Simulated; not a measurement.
# Moving the knobs of a GW run on SnSe (Pnma)

Aim: change settings of a G0W0 run on SnSe (Pnma) and see what moves.

Calculated with an electronic-structure code; G0W0 on PBE, plane waves, PAW.

## (1) The structure

It takes space group Pnma (No. 62, orthorhombic). Conventional cell: a = 11.502 Å, b = 4.154 Å, c = 4.444 Å, α = 90.00°, β = 90.00°, γ = 90.00°. Nearest to Sn lie 5 Se at 2.77 to 3.32 Å. Se has 5 Sn at 2.77 to 3.32 Å nearest. Farther neighbours and most contacts between anions are not listed.

Geometry: measured lattice cell, ions relaxed with PBE; the structure entry is the Materials Project's. The runs that relaxed it are not among those shown. The default PAW set here is soft_2. Its files were made with PBE.

## (2) The base run: 2×4×4 mesh, 453 empty bands, screening to 96 eV, plasmon pole

G0W0 replaces the xc potential by the self-energy, built once from these orbitals. Only a window of levels is corrected, while the sums run over the empty bands that the input names.

The input, input.yaml:

```yaml
crystal:
  lattice:
    - [11.5022, 0.0, 0.0]
    - [0.0, 4.154, 0.0]
    - [0.0, 0.0, 4.4445]
  atoms:
    - { symbol: Sn, position: [0.6180906623, 0.75, 0.397535038] }
    - { symbol: Sn, position: [0.8819093377, 0.25, 0.897535038] }
    - { symbol: Sn, position: [0.3819093377, 0.25, 0.602464962] }
    - { symbol: Sn, position: [0.1180906623, 0.75, 0.102464962] }
    - { symbol: Se, position: [0.1433532693, 0.25, 0.5232051378] }
    - { symbol: Se, position: [0.6433532693, 0.25, 0.9767948622] }
    - { symbol: Se, position: [0.3566467307, 0.75, 0.0232051378] }
    - { symbol: Se, position: [0.8566467307, 0.75, 0.4767948622] }
kpoints:
  mp_grid: { grid: [2, 4, 4] }
hamiltonian:
  xc: pbe
scf:
  occupations: { method: fixed }
gw:
  n_empty_bands: 453
  ecut_chi: 96
  qp_bands: [v2, c2]
  qp_kpoints: band_edges
  screening: { model: godby_needs }
```

The run is started by

```
> dft run input.yaml --threads 3 --pin off --max-ram 92160MiB --backend cuda --events-out ev --progress --plain --runs-dir out --devices 1 --max-vram 13GiB
```

Numbers of over 12 decimals in the logs are rounded to 6 here.

The program printed:

```text
GPUs: using 1 of 1 available (devices: 1).
Engine: dft, x86_64-unknown-linux-gnu
Pseudopotentials: kind: paw
Pseudopotential: Sn, paw, valence charge 14, recommended cutoff 420 eV (normal), Sn.paw
Pseudopotential: Se, paw, valence charge 16, recommended cutoff 420 eV (normal), Se.paw
Functional definition: PBE
  parameter kappa = 0.804
  parameter beta = 0.066725
  exchange = pbe_x(kappa = kappa, mu = beta*pi^2/3)
  correlation = pbe_c(beta = beta)
device memory: the entry about to start is reckoned to put 3.8 GiB on a device that reports 55.7 GiB free (of which the cap on the GPU budget leaves the run 13.0 GiB)
GPU FFT provider: cuFFT
GPU libraries: cuBLAS 13.8.2, cuFFT 12.4.0, cuSOLVER 12.3.4
Crystal: 8 atoms, lattice volume = 212.359 Å³
Basis set: ecut = 420 eV, 4145 PW (Γ)
Bands: 72, of which v1, the nominal top of the filled ones, is band 60 counted from 1 (59 counted from 0)
Symmetry: 8 space group operations
Space group: Pnma (ITA 62), of the structure as read, at distance tolerance 6.0e-5 Å
k-points: 18 of 32
Non-local potential: Sn, projectors of the file, l = 0: 2, l = 1: 2, l = 2: 2, l = 3: 2
Non-local potential: Se, projectors of the file, l = 0: 2, l = 1: 2, l = 2: 3, l = 3: 1
PAW form: soft (Blöchl's): semilocal exchange-correlation on the pseudo side does not see the compensation charge
PAW one-centre angular grid: Sn, 590 points (default); XC on 64 Gauss nodes
PAW one-centre angular grid: Se, 590 points (default); XC on 64 Gauss nodes
Initial density: superposition of atomic densities (neutral atoms: chi_scale 0, normalization atom), corrected by the library's trained network
Initial wavefunctions: pseudopotential atomic-orbital guess
GPU buffer pool allocated for 72000 grid points (all kernels)
GPU transforms: local potential and band sums: pruned to the plane-wave sphere, on 80×27×30
Functional: x = pbe(κ = 0.804, μ = 0.219515), c = pbe(β = 0.066725)
SCF iter   1: F=—  HF=-45976.624265 eV  |F-HF|=—  |Δ(HF+E_count)|=         —  Δρ=1.28e-3  dr2=3.31e-3  ethr=1.77e-3  ⟨swp⟩=5.0  Hψ=4053  notcnv=0  defer=172
preconditioner: auto → Resta (q_TF=auto, 2.481 Å⁻¹)  ε∞=2.8  [insulator: Δε(μ)=0.846 eV  Ē_g=16.757 eV  n_scr=56 (ndim 8)  ℏωp=22.8 eV  f_vac=0.001  ε∞_Penn≈2.8]
SCF iter   2: F=—  HF=-45976.621784 eV  |F-HF|=—  |Δ(HF+E_count)|=   2.48e-3  Δρ=6.55e-4  dr2=7.68e-4  ethr=2.75e-6  ⟨swp⟩=2.1  Hψ=2617  notcnv=0  defer=174
SCF iter   3: F=—  HF=-45976.622098 eV  |F-HF|=—  |Δ(HF+E_count)|=   3.14e-4  Δρ=2.78e-4  dr2=1.17e-4  ethr=6.40e-7  ⟨swp⟩=2.0  Hψ=1951  notcnv=0  defer=174
SCF iter   4: F=—  HF=-45976.622187 eV  |F-HF|=—  |Δ(HF+E_count)|=   8.95e-5  Δρ=7.99e-5  dr2=1.23e-5  ethr=9.76e-8  ⟨swp⟩=2.3  Hψ=1709  notcnv=0  defer=144
[...]
E_xc         = -1950.291823
  E_vxc        = -779.761492  (∫ρ·V_xc dr)
  E_paw        = -24179.845454  (= ΣΔE_a)
  E_vpaw       = -527.956814  (= ΣTr[D̂ρ^β])
  E_aug_tail   = -0.002343  (compensation charges beyond the density's cutoff)
  E_ewald      = -12323.275503
  E_smearing   = -0.000000  (= −TS)
  E_closure    = 0.000000  (closes the sum)
  Σ components = -45976.622191   (vs F -45976.622191, Δ=0.00e0)
--- Band table (eV; the first three rows and the last of 18) ---
  k-point 0: bands = [... 56 lower, 7.5363, 7.8724, 8.3527, 8.5623, 9.7431, 11.9965, 12.1846, 12.1983, ... 8 higher]
  k-point 1: bands = [... 56 lower, 7.8917, 7.9871, 8.5166, 8.8009, 10.0499, 10.4823, 11.2792, 11.3446, ... 8 higher]
  k-point 2: bands = [... 56 lower, 8.3161, 8.3161, 8.8808, 8.8808, 10.3580, 10.3580, 10.7024, 10.7024, ... 8 higher]
  k-point 17: bands = [... 56 lower, 7.5325, 7.5325, 7.5325, 7.5325, 11.5405, 11.5405, 11.5405, 11.5405, ... 8 higher]
--- G₀W₀: ω_p = 27.9134 eV, 32 q-points, 453 empty bands' worth ---
  eigenvalues of the whole cell's RPA ε∞ on this k-mesh (on a slab, of 1 + 4πα/V) = 15.4399, 16.8254, 25.1786; static W/v taken at q = 0 is 0.054944
  GN-PPA: 3076070/6581353 pairs with Re ω̃² < 0 across q-mesh
  bands read: the sum over 513 bands ends inside a degenerate multiplet in 14 slots, whose members it reads at an even weight; the widest, k=15: bands 513 to 516 (counted from 1) at 1/4 each
  gw.qp_kpoints: band_edges: 12 of 18 stored k-points solved, in 1 pass; an edge of the gap read off the rows below is read off those points alone
    valence top: of the k-points left out ik 5 came nearest to being solved in a further pass, in band 59 (counted from 1, as in the quasiparticle table): it holds the edge there only if its correction is more favourable than any solved in that band by at least 0.723 eV; those differ by 0.143 eV
    conduction bottom: of the k-points left out ik 7 came nearest to being solved in a further pass, in band 62 (counted from 1, as in the quasiparticle table): it holds the edge there only if its correction is more favourable than any solved in that band by at least 0.652 eV; those differ by 0.163 eV
    ik  band        ε_KS         Σx   Σc(E_QP)       V_xc       Z   E_QP_lin       E_QP  E_QP is
     0    59      8.3527   -16.1447     1.4219   -14.3546  0.7810     7.9838     7.9845  root
     0    60      8.5623   -16.4050     1.3624   -14.7017  0.7816     8.2207     8.2214  root
     0    61      9.7431    -8.5584    -3.2802   -11.7799  0.7993     9.6845     9.6845  root
     0    62     11.9965    -8.5476    -4.0829   -12.7303  0.7912    12.0964    12.0964  root
     1    59      8.5166   -16.3565     1.2968   -14.7287  0.7822     8.1851     8.1857  root
     1    60      8.8009   -15.8818     0.7643   -14.8603  0.7860     8.5433     8.5436  root
     1    61     10.0499    -8.6304    -3.4426   -12.0694  0.7987    10.0463    10.0463  root
     1    62     10.4823    -9.1823    -3.2904   -12.4780  0.7972    10.4876    10.4876  root
[...]
15    59      8.0902   -14.9801     0.9419   -13.6688  0.7866     7.7202     7.7208  root
    15    60      8.0902   -14.9801     0.9419   -13.6688  0.7866     7.7202     7.7208  root
    15    61     10.4917    -9.7102    -3.3286   -13.0588  0.7958    10.5116    10.5116  root
    15    62     10.4917    -9.7102    -3.3286   -13.0588  0.7958    10.5116    10.5116  root
[key lines of the parts left out:]
SCF converged after 7 iterations
Free energy (F): -45976.622191 eV
Fermi energy:    8.893116 eV
```

Wall time 76 s (1 × NVIDIA H100 80GB HBM3 (shared by 6 runs) with 3 threads of AMD EPYC 7R13 (Zen 3), shared host); peak memory 2.6 GiB; 2.3 min of CPU time.

This step gave:

| Quantity | Value |
| --- | --- |
| bands summed | 513 |
| plasmon-pole fit frequency | 27.91 eV |
| RPA ε∞ on this mesh (eigenvalues) | 15.44, 16.83, 25.18 |
| plane waves in the screening matrix | 459 |
| q-points in the mesh | 32 |
| G0W0 gap on the mesh | 1.021 eV |
| k of the valence top | -0.5, 0, -0.5 |
| k of the conduction bottom | 0, 0, 0 |
| starting gap on the mesh | 0.8500 eV |
| Z at the valence top | 0.7894 |
| Z at the conduction bottom | 0.7993 |
| least direct G0W0 gap on the computed points | 1.463 eV |

The gap on the mesh goes from 0.85 eV to 1.02 eV, a correction of +0.17 eV. Between the two edge states, bare exchange in place of the xc potential would open the gap by 3.90 eV, and correlation takes back 3.73 eV.

## (3) Variant: plasmon pole at a typed frequency

input.yaml, as its differences from that of step 2:

```diff
@@ -21,4 +21,4 @@
 gw:
-  n_empty_bands: 453
-  ecut_chi: 96
+  n_empty_bands: 482
+  ecut_chi: 100
   qp_bands: [v2, c2]
@@ -26 +26,2 @@
   screening: { model: godby_needs }
+  plasmon_pole_fit_frequency: 10
```

The program printed:

```text
GPUs: using 1 of 1 available (devices: 1).
[...]
GPU FFT provider: cuFFT
GPU libraries: cuBLAS 13.8.2, cuFFT 12.4.0, cuSOLVER 12.3.4
Crystal: 8 atoms, lattice volume = 212.359 Å³
Basis set: ecut = 420 eV, 4145 PW (Γ)
Bands: 72, of which v1, the nominal top of the filled ones, is band 60 counted from 1 (59 counted from 0)
[... 1 set-up line as in the run before ...]
[...]
k-points: 18 of 32
[...]
GPU buffer pool allocated for 72000 grid points (all kernels)
[...]
SCF iter   1: F=—  HF=-45976.624265 eV  |F-HF|=—  |Δ(HF+E_count)|=         —  Δρ=1.28e-3  dr2=3.31e-3  ethr=1.77e-3  ⟨swp⟩=5.0  Hψ=4053  notcnv=0  defer=172
[...]
SCF iter   7: F=-45976.622191 eV  HF=-45976.622191 eV  |F-HF|=4.89e-9  |Δ(HF+E_count)|=   1.12e-7  Δρ=1.81e-6  dr2=5.81e-9  ethr=8.33e-11  ⟨swp⟩=3.2  Hψ=3041  notcnv=0
SCF 1 converged in 7 iterations: F = -45976.622191 eV  dr2 = 5.81e-9
[...]
NSCF: frozen V_eff on 18 k-points
[...]
WARN: eigensolver did not converge (k=11): 1 band(s) unlocked after 6 eigensolves, warm-restarted (20 sweeps on the last) at ethr=1.25e-11 eV (storage-precision floor; scheduled 1.00e-12 eV) (lowest unlocked band 545, counted from 0; max residual 9.53e-3 eV among the unlocked bands, 9.53e-3 eV over every band; other slots of this pass that fall short are told together in one closing line; warning suppressed until the next SCF loop or pass starts)
G₀W₀ screening: q 1/18
[... further progress lines ...]
SCF converged after 7 iterations
Free energy (F): -45976.622191 eV
[...]
--- G₀W₀: ω_p = 10.0000 eV, 32 q-points, 482 empty bands' worth ---
[...]
GN-PPA: 3202826/7447341 pairs with Re ω̃² < 0 across q-mesh
  band pass: the eigensolver left bands unlocked in 1 slot; of largest residual, k=11: 1 band unlocked, the lowest band 546 (counted from 1), max residual 9.53e-3 eV over all its bands; `*` marks the rows of those k-points, and any row can be off: every row's sums read bands of every k-point
[...]
0    59      8.3527   -16.1447     1.5882   -14.3546  0.7489     8.1504     8.1508  root
     0    60      8.5623   -16.4050     1.5227   -14.7017  0.7504     8.3814     8.3816  root
     0    61      9.7431    -8.5584    -3.1211   -11.7799  0.7729     9.8436     9.8435  root
     0    62     11.9965    -8.5476    -3.9645   -12.7303  0.7697    12.2162    12.2148  root
     1    59      8.5166   -16.3565     1.4570   -14.7287  0.7509     8.3456     8.3459  root
     1    60      8.8009   -15.8818     0.9241   -14.8603  0.7561     8.7034     8.7035  root
     1    61     10.0499    -8.6304    -3.2915   -12.0694  0.7717    10.1976    10.1974  root
     1    62     10.4823    -9.1823    -3.1509   -12.4780  0.7707    10.6272    10.6270  root
[...]
11    59      8.8931   -15.5763     0.6069   -14.9004  0.7602     8.8242     8.8242  root *
    11    60      8.8931   -15.5763     0.6069   -14.9004  0.7602     8.8242     8.8242  root *
    11    61     10.3030    -9.2506    -3.0461   -12.4245  0.7697    10.4309    10.4308  root *
    11    62     10.3030    -9.2506    -3.0461   -12.4245  0.7697    10.4309    10.4308  root *
[...]
15    59      8.0902   -14.9801     1.1181   -13.6688  0.7562     7.8969     7.8970  root
    15    60      8.0902   -14.9801     1.1181   -13.6688  0.7562     7.8969     7.8970  root
    15    61     10.4917    -9.7102    -3.1820   -13.0588  0.7681    10.6584    10.6581  root
    15    62     10.4917    -9.7102    -3.1820   -13.0588  0.7681    10.6584    10.6581  root
[key lines of the parts left out:]
Fermi energy:    8.893116 eV
```

The job ended after 66 s (1 × NVIDIA H100 80GB HBM3 (shared by 6 runs) with 3 threads; peak memory 2.7 GiB; 2.2 min of CPU time).

The G0W0 gap on the mesh is 1.019 eV.

Against the base:

```tsv
setting	base	variant
empty bands	453	482
screening cutoff (eV)	96	100
plasmon pole fit frequency	-	10
```

```tsv
quantity	variant	base
starting gap on the mesh	0.850	0.850
G0W0 gap on the mesh	1.019	1.021
least direct G0W0 gap on the computed points	1.462	1.463
Z at the valence top	0.760	0.789
Z at the conduction bottom	0.773	0.799
```

## (4) What came out

```json
{
 "base": "1.02 eV, 76 s",
 "plasmon pole at a typed frequency": "1.02 eV, 66 s"
}
```

**Reading.** Plasmon pole at a typed frequency: the gap moves by −0.002 eV. The variant differs from the base in empty bands, screening cutoff and plasmon pole fit frequency together, so the change can't be laid to one of them. All runs here use a coarse mesh and modest cutoffs; they test settings and are not final values. The 2×4×4 mesh is coarse for this cell (its supercell is 17 Å along the shortest edge). The RPA ε∞ on it, from the PBE start, is 15.44, 16.83 and 25.18; such meshes misread the long-range screening, most where the gap is narrow. The many-body steps are scalar-relativistic: spin-orbit coupling is not in them.

[Paths, hosts, dates, memory and timing lines, banners, echoed tables and standing remarks are left out of the program output.]

[Logs are printed without paths, hosts, clocks, repeated set-up lines and the standing remarks that a program may print on its own settings, such as how far it seeks lower states.]

[Runs of the session that timed out or met a known fault of the program may be left out.]

[Cells called generated may have been cut or substituted from an entry of the Crystallography Open Database or the Materials Project.]

[Hosts, paths, dates, database ids (printed as entryN), source tags and the programs' standing remarks are cut or masked in the printed files.]
